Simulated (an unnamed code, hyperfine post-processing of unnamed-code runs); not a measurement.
# From spin density to shift: 7Li in LiMnF4

A spin-polarised calculation (DFT, PBEsol+U, plane-wave PAW, default files (PAW set soft_2), collinear spin, scalar-relativistic; the unnamed code) with all Mn moments parallel (S = 2 each) puts a spin density ρ↑ − ρ↓ of 0.008361 e/Å³, counted along the moments, at one Li nucleus (8 Mn through links of 127 to 133° (8)). Take g = 2, spin-only moments and Θ = 0 K (a pure Curie law); γ/2π of 7Li is 16.5483 MHz/T.

**Task.** Find the contact field, the hyperfine constant and the contact shift at 330 K and 380 K, supposing that the crystal is a paramagnet with these local moments at both.

1. A spin density ρ_s carries a moment density μB ρ_s, and the contact field is B_c = (2μ₀/3) μB ρ_s. For 1 e/Å³ that is 7.769 T, so B_c = 0.06496 T.

2. With H = A S·I summed over the ions, A = γB_c/(2πS) = 16.5483 × 0.06496 / 2 = 0.537 MHz.

3. In a field B0 the paramagnet reaches only a fraction of saturation, M/M_sat = g μB (S + 1) B0 / [3 k_B (T − Θ)]. At 330 K this is 4.0710e-03 per tesla, or 0.957 % at 2.35 T.

4. The shift is that fraction of B_c over B0, so B0 drops out: δ = 0.06496 × 4.0710e-03 × 10⁶ = 264 ppm at 330 K.

5. At 380 K it scales by (330 − Θ)/(380 − Θ) = 0.868, to 230 ppm.

6. The sign says that the spin at the nucleus is parallel to the Mn moments, as where half-filled orbitals delocalise onto the site. Over this level and the 2 others of the session's ladder with the same moment and an open gap (any hybrids aside), the field runs from 0.0560 to 0.0658 T. Spin flips in this cell gave a rough Θ of 39 K, not relied on, which would scale the first shift by 1.13. Orbital and pseudocontact parts are not included.

Measured cost: 17 s on 4 threads of Arm Neoverse V2, shared host (unnamed code, SCF and fields at the nuclei, PBEsol+U, spin-polarised, LiMnF4, 12 atoms, k-mesh 4×5×5, cutoff 420 eV).

[Hosts, paths, dates, database ids (printed as entryN), source tags and the programs' standing remarks are cut or masked in the printed files.]
